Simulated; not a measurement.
# CuRhO2 (R-3m): Cu_i (6-fold void), q = +1, part 2 of 3

Wanted: the geometry of Cu_i (6-fold void) at charge +1 in CuRhO2 (R-3m), and the states that it brings. We take a cell of 24 host atoms with 1 Cu put in.

Plane-wave PAW DFT, PBEsol; relaxation and single points of a defect supercell at fixed charge in a uniform background.

So far: The structure; Geometry, PBEsol.

## 3. Single point on the relaxed structure

Level of this step: plane-wave PAW DFT, PBEsol; single point of a charged defect supercell on the structure relaxed with PBEsol; PAW set soft_1.

The relaxed structure is kept and the sampling changed to a 2×2×2 shifted mesh. This run also reports how far each state near the gap is spread.

The sampling is now a 2×2×2 shifted mesh.

Contents of qp1.point/input.yaml:

```yaml
crystal:
  checkpoint: "../qp1.relax.run"
  host: checkpoint
total_charge: 1
basis:
  ecutwfc: 420
  xc_grid: 2
hamiltonian:
  xc: pbesol
  pseudopotentials: { kind: paw, paw: { folder: soft_1 }, xc_functional: pbe }
kpoints:
  mp_grid: { grid: [2, 2, 2], shift: [0.5, 0.5, 0.5] }
scf:
  occupations: { method: fermi_dirac, width: 0.01 }
  max_iter: 100
output:
  forces: true
  eigenvalues: true
  charged_corrections:
    epsilon: [12.56, 12.56, 11.17]
    static_epsilon: [14.32, 14.32, 11.77]
    defect_position: [0.860123, 0.573415, 0.839261]
  eigenstates: { localisation: true }
  populations: true
  band_densities: [{ bands: [v1, v1] }, { bands: [c1, c1] }]
  write_density: true
  write_potential: true
  volumetric_format: npy
  elf: true
checkpoint:
  read: "../qp1.relax.run"
  write: "../qp1.point.run"
  compress: false
  write_wavefunctions: false
  write_every: 100000
```

Run with:

```sh
$ dft run input.yaml --threads 8 --pin off --max-ram 15073MiB --backend cpu --events-out ev --progress --plain --runs-dir out
```

Numbers of over 12 decimals in the logs are rounded to 6 here.

The log of the run:

```text
[...]
crystal.checkpoint: the structure is that of <dir>, a `relax` run, at its step 10: its result, under pbesol at a charge of 1 e; 25 atoms read, 0 with a starting moment; crystal.structure_sha256 for this input is
[...]
Crystal: 25 atoms, lattice volume = 276.439 Å³
Basis set: ecut = 420 eV, 5395 PW (Γ), exchange–correlation on 90×128×80 points (8 copies of the dense FFT grid, shifted against one another)
Bands: 184, of which v1, the nominal top of the filled ones, is band 153 counted from 1 (152 counted from 0)
Symmetry: 1 space group operations
[...]
k-points: 4 of 8 (time reversal used)
[...]
SCF iter  13: F=-90880.633825 eV  HF=-90880.633825 eV  |F-HF|=8.72e-9  |Δ(HF+E_count)|=   4.98e-8  Δρ=3.11e-6  dr2=1.77e-8  ethr=3.27e-11  ⟨swp⟩=6.0  Hψ=3939  notcnv=0
SCF 1 converged in 13 iterations: F = -90880.633825 eV  dr2 = 1.77e-8
[...]
SCF converged after 13 iterations
Free energy (F): -90880.633825 eV
[...]
Internal energy: -90880.633825 eV  (E = F + TS)
E sigma→0 (E₀):  -90880.633825 eV
Fermi energy:    13.822968 eV
[...]
--- Forces (eV/Å), atoms counted from 1 ---
  atom   1  Cu    -0.00007596     0.01956044    -0.02678910
  atom   2  Rh    -0.04398761     0.10352759    -0.01546440
  [... 2 atoms left out ...]
  atom   5  Cu     0.05315007     0.01099896     0.01050203
  atom   6  Rh     0.10756022     0.05940366     0.00348970
  atom   7  O      0.02267968    -0.04654344     0.05316771
  [... 1 atom left out ...]
  atom   9  Cu    -0.05726996    -0.00854697     0.02923547
  [... 1 atom left out ...]
  atom  11  O      0.06467134    -0.01544309     0.06083823
  [... 6 atoms left out ...]
  atom  18  Rh    -0.01949207     0.05097000     0.04049930
  [... 2 atoms left out ...]
  atom  21  Cu    -0.04253926    -0.01473151     0.02129753
  atom  22  Rh    -0.05295302    -0.02899139    -0.01069030
  atom  23  O      0.05470769    -0.02193774    -0.00167958
  [... 1 atom left out ...]
  atom  25  Cu     0.05841655     0.04933021    -0.07423496
  max |Σ_I F_I| component: 1.91e-5 eV/Å
[...]
F Makov-Payne    = n/a  (the rows are of the electrons' constant alone; dft place-levels tells what screens the charge)
[...]
--- Band table (eV) ---
[...]
[... further k-points left out ...]
--- Löwdin populations: 25 sites ---
  site symbol       q [e]
     0     Cu     18.4025
     1     Rh     16.0006
  [... 2 atoms left out ...]
     4     Cu     18.3716
     5     Rh     16.0230
     6      O      6.7008
  [... 1 atom left out ...]
     8     Cu     18.3803
  [... 1 atom left out ...]
    10      O      6.7020
  [... 6 atoms left out ...]
    17     Rh     16.0178
  [... 2 atoms left out ...]
    20     Cu     18.3792
    21     Rh     16.0136
    22      O      6.6988
  [... 1 atom left out ...]
    24     Cu     18.4439
  spilling = 0.003824 (of n_electrons = 306.000000)
--- Band densities, each state counted as filled ---
  window                                       electrons  max residual (eV)  cut levels
  bands: [v1, v1]                               2.000000             3.0e-9           0
  bands: [c1, c1]                               2.000000             1.2e-5           0
```

Run time: 3 s. Hardware: 8 threads of AMD EPYC 9B45 (Zen 5), shared host; peak memory 1.3 GiB; 21 s of CPU time.

Under PBEsol at a 2×2×2 shifted mesh the largest force component on this structure is 0.12 eV/Å, so it isn't at rest in these settings.

States next to the filling edge at the first k-point, on the run's own zero (eigenstates.tsv). The participation number counts the atoms that a state is spread over, of 25; bands count from 0.

```
spin  band  energy (eV)  occupation  participation  largest share on  share
both   147       12.927        2.00           11.6               Rh2   0.16
both   148       12.967        2.00            9.9               Rh2   0.23
both   149       13.013        2.00           10.7              Rh14   0.22
both   150       13.023        2.00           12.0              Rh14   0.18
both   151       13.127        2.00           10.4               Rh2   0.24
both   152       13.340        2.00           17.2              Cu25   0.11
both   153       14.289        0.00           18.7              Rh18   0.10
both   154       14.474        0.00           13.6              Rh18   0.20
both   155       14.818        0.00           20.0               Rh2   0.09
both   156       15.056        0.00           13.8               Rh6   0.16
both   157       15.307        0.00           16.3               Rh6   0.14
```

Under PBEsol at the first k-point of a 2×2×2 shifted mesh, the highest filled state is spread over 17 of 25 atoms, and the lowest empty one, 0.95 eV above it, is spread over 19 of 25 atoms.

Löwdin populations of the atoms near the centre, and their excess over far atoms of the same element, which can also hold differences between inequivalent host sites (the log counts sites from 0):

```
atom  distance from the centre (Å)  electrons  excess
Cu25                          0.27     18.444   0.049
 O23                          2.01      6.699   0.039
 O11                          2.03      6.702   0.042
  O7                          2.05      6.701   0.041
Cu21                          2.33     18.379  -0.016
 Cu9                          2.33     18.380  -0.015
 Cu5                          2.41     18.372  -0.023
 Rh6                          2.61     16.023   0.022
```

Smooth density of the highest filled band in the bc plane at fractional x = 0.860, through the centre, with atoms of O and Cu within 0.45 Å of it.

Ten steps, logarithmic in the rise over the least value, from '0' (0.00 Å⁻³) to '9' (0.54 Å⁻³), each cell a mean:
```
11110000111025773011000000
00000000000137995100000000
00000000000025774200000000
00000000000012312100000000
00000000000000000000000000
01001100000011000000011000
02213310012122100011122100
02345410012333200003443100
00355210111353100001553100
10144201221233101210232012
10012101211011001210000012
10000001210000001110000001
00000000110000000000000000
00000000000000000000000000
01100000110000000011000000
22210001111001120012100001
```
Columns run along b (9.2 Å), rows up along c (5.9 Å). Atoms in or near the plane, at fractional coordinates: O at (0.96, 0.32), Cu at (0.56, 0.89).

Smooth density of the lowest empty band in the bc plane at fractional x = 0.860, through the centre, with atoms of O and Cu within 0.45 Å of it.

Ten steps, logarithmic in the rise over the least value, from '0' (0.02 × 1e-2 Å⁻³) to '9' (9.85 × 1e-2 Å⁻³), each cell a mean:
```
11222222223455755543223322
11112222223446995543222222
00011111112334664442122221
00001111111123224431011111
00111111111123333321111110
02443100014554322224542100
03675200025896221125874100
13686211125997311125775211
25665532237878732136678522
34555524535878744324567535
53333214652455535542234246
53111113552122213531111125
22111211221123322211112112
21122222111344443322222222
11222222212455555432222222
12332222112455455532123322
```
Columns run along b (9.2 Å), rows up along c (5.9 Å). Atoms in or near the plane, at fractional coordinates: O at (0.96, 0.32), Cu at (0.56, 0.89).

Electrostatic potential energy in the bc plane at fractional x = 0.860, through the centre, with atoms of O and Cu within 0.45 Å of it. With pseudopotentials it is smooth inside the atoms' cores, unlike the true potential.

Values in eV, 9 rows by 16 columns, each cell a mean:
```
  6   6  14  16  15  12  13   0 -34 -33  -2  11  10  14  16  15
 16  15  17  17  17  17  16   9 -21 -32  -7  14  16  17  17  17
 16  14  15  17  17  17  15  14  11   6  11  14  13  16  17  17
 12  -6  -8  10  16  14   2  -8   6  15  15   8 -10  -2  13  16
  9 -21 -34  -7  12  12 -11 -35 -18  10  12   3 -30 -30   3  12
 -7   3  -9   1  -4  -9   4 -11  -7   5 -12  -1  -2  -9   5 -11
 -3  14  15  15   8  -2  13  15  15  14   1   4  15  15  15   3
 10  14  16  16  14  13  16  17  16  17  15  11  13  16  16  14
 -6   1  14  16  11   6  12  11   0   5  12   4   2  13  16  10
```
Columns run along b (9.2 Å; values clipped at the 3rd and 97th percentile), rows up along c (5.9 Å). Atoms in or near the plane, at fractional coordinates: O at (0.96, 0.32), Cu at (0.56, 0.89).

## 4. Single point on the relaxed structure

The energy is taken again at a 2×2×2 shifted mesh, on the same structure.

Contents of qp1.s0/input.yaml:

```yaml
crystal:
  checkpoint: "../qp1.relax.run"
  host: checkpoint
total_charge: 1
basis:
  ecutwfc: 420
  xc_grid: 2
hamiltonian:
  xc: pbesol
  pseudopotentials: { kind: paw, paw: { folder: soft_1 }, xc_functional: pbe }
kpoints:
  mp_grid: { grid: [2, 2, 2], shift: [0.5, 0.5, 0.5] }
scf:
  occupations: { method: fermi_dirac, width: 0.01 }
  max_iter: 100
output:
  forces: true
  eigenvalues: true
  charged_corrections:
    epsilon: [12.56, 12.56, 11.17]
    static_epsilon: [14.32, 14.32, 11.77]
    defect_position: [0.860123, 0.573415, 0.839261]
accuracy: low
checkpoint:
  write: "../qp1.s0.run"
  compress: false
  write_wavefunctions: false
  write_every: 100000
```

The log of the run:

```text
[...]
Crystal: 25 atoms, lattice volume = 276.439 Å³
Basis set: ecut = 420 eV, 5395 PW (Γ), exchange–correlation on 90×128×80 points (8 copies of the dense FFT grid, shifted against one another)
Bands: 184, of which v1, the nominal top of the filled ones, is band 153 counted from 1 (152 counted from 0)
Symmetry: 1 space group operations
[...]
k-points: 4 of 8 (time reversal used)
[...]
SCF iter   1: F=—  HF=-90903.370411 eV  |F-HF|=—  |Δ(HF+E_count)|=         —  Δρ=2.06e-1  dr2=2.52e2  ethr=3.10e-3  ⟨swp⟩=5.0  Hψ=2275  notcnv=0  defer=24
[...]
SCF iter   7: F=—  HF=-90880.636366 eV  |F-HF|=—  |Δ(HF+E_count)|=   2.00e-2  Δρ=1.77e-3  dr2=2.09e-2  ethr=3.92e-5  ⟨swp⟩=2.0  Hψ=1240  notcnv=0  defer=76
[...]
E sigma→0 (E₀):  -90880.633825 eV
Fermi energy:    13.822951 eV
[...]
--- Forces (eV/Å), atoms counted from 1 ---
  atom   1  Cu    -0.00005659     0.01953271    -0.02674621
  atom   2  Rh    -0.04400146     0.10352475    -0.01546803
  [... 2 atoms left out ...]
  atom   5  Cu     0.05308446     0.01098283     0.01045089
  atom   6  Rh     0.10755106     0.05939197     0.00349608
  atom   7  O      0.02273472    -0.04650835     0.05317732
  [... 1 atom left out ...]
  atom   9  Cu    -0.05724588    -0.00854951     0.02924649
  [... 1 atom left out ...]
  atom  11  O      0.06464022    -0.01545202     0.06084668
  [... 6 atoms left out ...]
  atom  18  Rh    -0.01952195     0.05096079     0.04049919
  [... 2 atoms left out ...]
  atom  21  Cu    -0.04252896    -0.01471772     0.02130264
  atom  22  Rh    -0.05293544    -0.02898800    -0.01069129
  atom  23  O      0.05468537    -0.02196043    -0.00165268
  [... 1 atom left out ...]
  atom  25  Cu     0.05838818     0.04934471    -0.07433595
  max |Σ_I F_I| component: 1.01e-4 eV/Å
[...]
--- Band table (eV) ---
[...]
[... further k-points left out ...]
[key lines of the parts left out:]
SCF converged after 14 iterations
Free energy (F): -90880.633825 eV
```

Elapsed: 2.9 s, on 8 threads; peak memory 1.3 GiB.

Under PBEsol at a 2×2×2 shifted mesh the largest force component on this structure is 0.12 eV/Å, so it isn't at rest in these settings. Filled and empty levels lie 0.78 eV apart.

## 5. Single point

The energy is taken again at a 2×2×2 shifted mesh, on the same structure.

qp1.s1/input.yaml, as its differences from qp1.s0/input.yaml of step 4:

```diff
@@ -6,3 +6,3 @@
   ecutwfc: 420
-  xc_grid: 2
+  xc_grid: 3
 hamiltonian:
@@ -22,5 +22,4 @@
     defect_position: [0.860123, 0.573415, 0.839261]
-accuracy: low
 checkpoint:
-  write: "../qp1.s0.run"
+  write: "../qp1.s1.run"
   compress: false
```

The log of the run:

```text
[...]
Crystal: 25 atoms, lattice volume = 276.439 Å³
Basis set: ecut = 420 eV, 5395 PW (Γ), exchange–correlation on 135×192×120 points (27 copies of the dense FFT grid, shifted against one another)
Bands: 184, of which v1, the nominal top of the filled ones, is band 153 counted from 1 (152 counted from 0)
Symmetry: 1 space group operations
[...]
k-points: 4 of 8 (time reversal used)
[...]
SCF iter   1: F=—  HF=-90903.370422 eV  |F-HF|=—  |Δ(HF+E_count)|=         —  Δρ=2.06e-1  dr2=2.52e2  ethr=3.10e-3  ⟨swp⟩=5.0  Hψ=2275  notcnv=0  defer=24
[...]
SCF iter  14: F=-90880.633854 eV  HF=-90880.633854 eV  |F-HF|=2.69e-8  |Δ(HF+E_count)|=   1.65e-7  Δρ=4.08e-6  dr2=6.73e-8  ethr=3.27e-11  ⟨swp⟩=10.0  Hψ=3022  notcnv=0
SCF 1 converged in 14 iterations: F = -90880.633854 eV  dr2 = 6.73e-8
[...]
SCF converged after 14 iterations
Free energy (F): -90880.633854 eV
[...]
Internal energy: -90880.633854 eV  (E = F + TS)
E sigma→0 (E₀):  -90880.633854 eV
Fermi energy:    13.822950 eV
[...]
--- Forces (eV/Å), atoms counted from 1 ---
  atom   1  Cu    -0.00005732     0.01953319    -0.02674566
  atom   2  Rh    -0.04400113     0.10352493    -0.01546764
  [... 2 atoms left out ...]
  atom   5  Cu     0.05308914     0.01098512     0.01045092
  atom   6  Rh     0.10755195     0.05939278     0.00349534
  atom   7  O      0.02273431    -0.04650812     0.05317131
  [... 1 atom left out ...]
  atom   9  Cu    -0.05724765    -0.00854901     0.02924688
  [... 1 atom left out ...]
  atom  11  O      0.06463909    -0.01545258     0.06084166
  [... 6 atoms left out ...]
  atom  18  Rh    -0.01952078     0.05096077     0.04049817
  [... 2 atoms left out ...]
  atom  21  Cu    -0.04252990    -0.01471968     0.02130362
  atom  22  Rh    -0.05293556    -0.02898812    -0.01069151
  atom  23  O      0.05468401    -0.02196103    -0.00165769
  [... 1 atom left out ...]
  atom  25  Cu     0.05838903     0.04934464    -0.07433444
  max |Σ_I F_I| component: 9.65e-5 eV/Å
[...]
--- Band table (eV) ---
[...]
[... further k-points left out ...]
```

The job ended after 7.1 s (8 threads; peak memory 1.4 GiB).

Under PBEsol at a 2×2×2 shifted mesh the largest force component on this structure is 0.12 eV/Å, so it isn't at rest in these settings. Filled and empty levels lie 0.78 eV apart.

(Part 2 of 3 ends here.)

[Logs are printed without paths, hosts, clocks, repeated set-up lines and the standing remarks that a program may print on its own settings, such as how far it seeks lower states.]

[Hosts, paths, dates, database ids (printed as entryN), source tags and the programs' standing remarks are cut or masked in the printed files.]

[A defect's name tells the site on which it was built; relaxed atoms can leave that site.]

[For some hosts the program warned that the k-mesh of the response run may be too coarse for force constants and the static dielectric constant; such warnings are not shown here.]
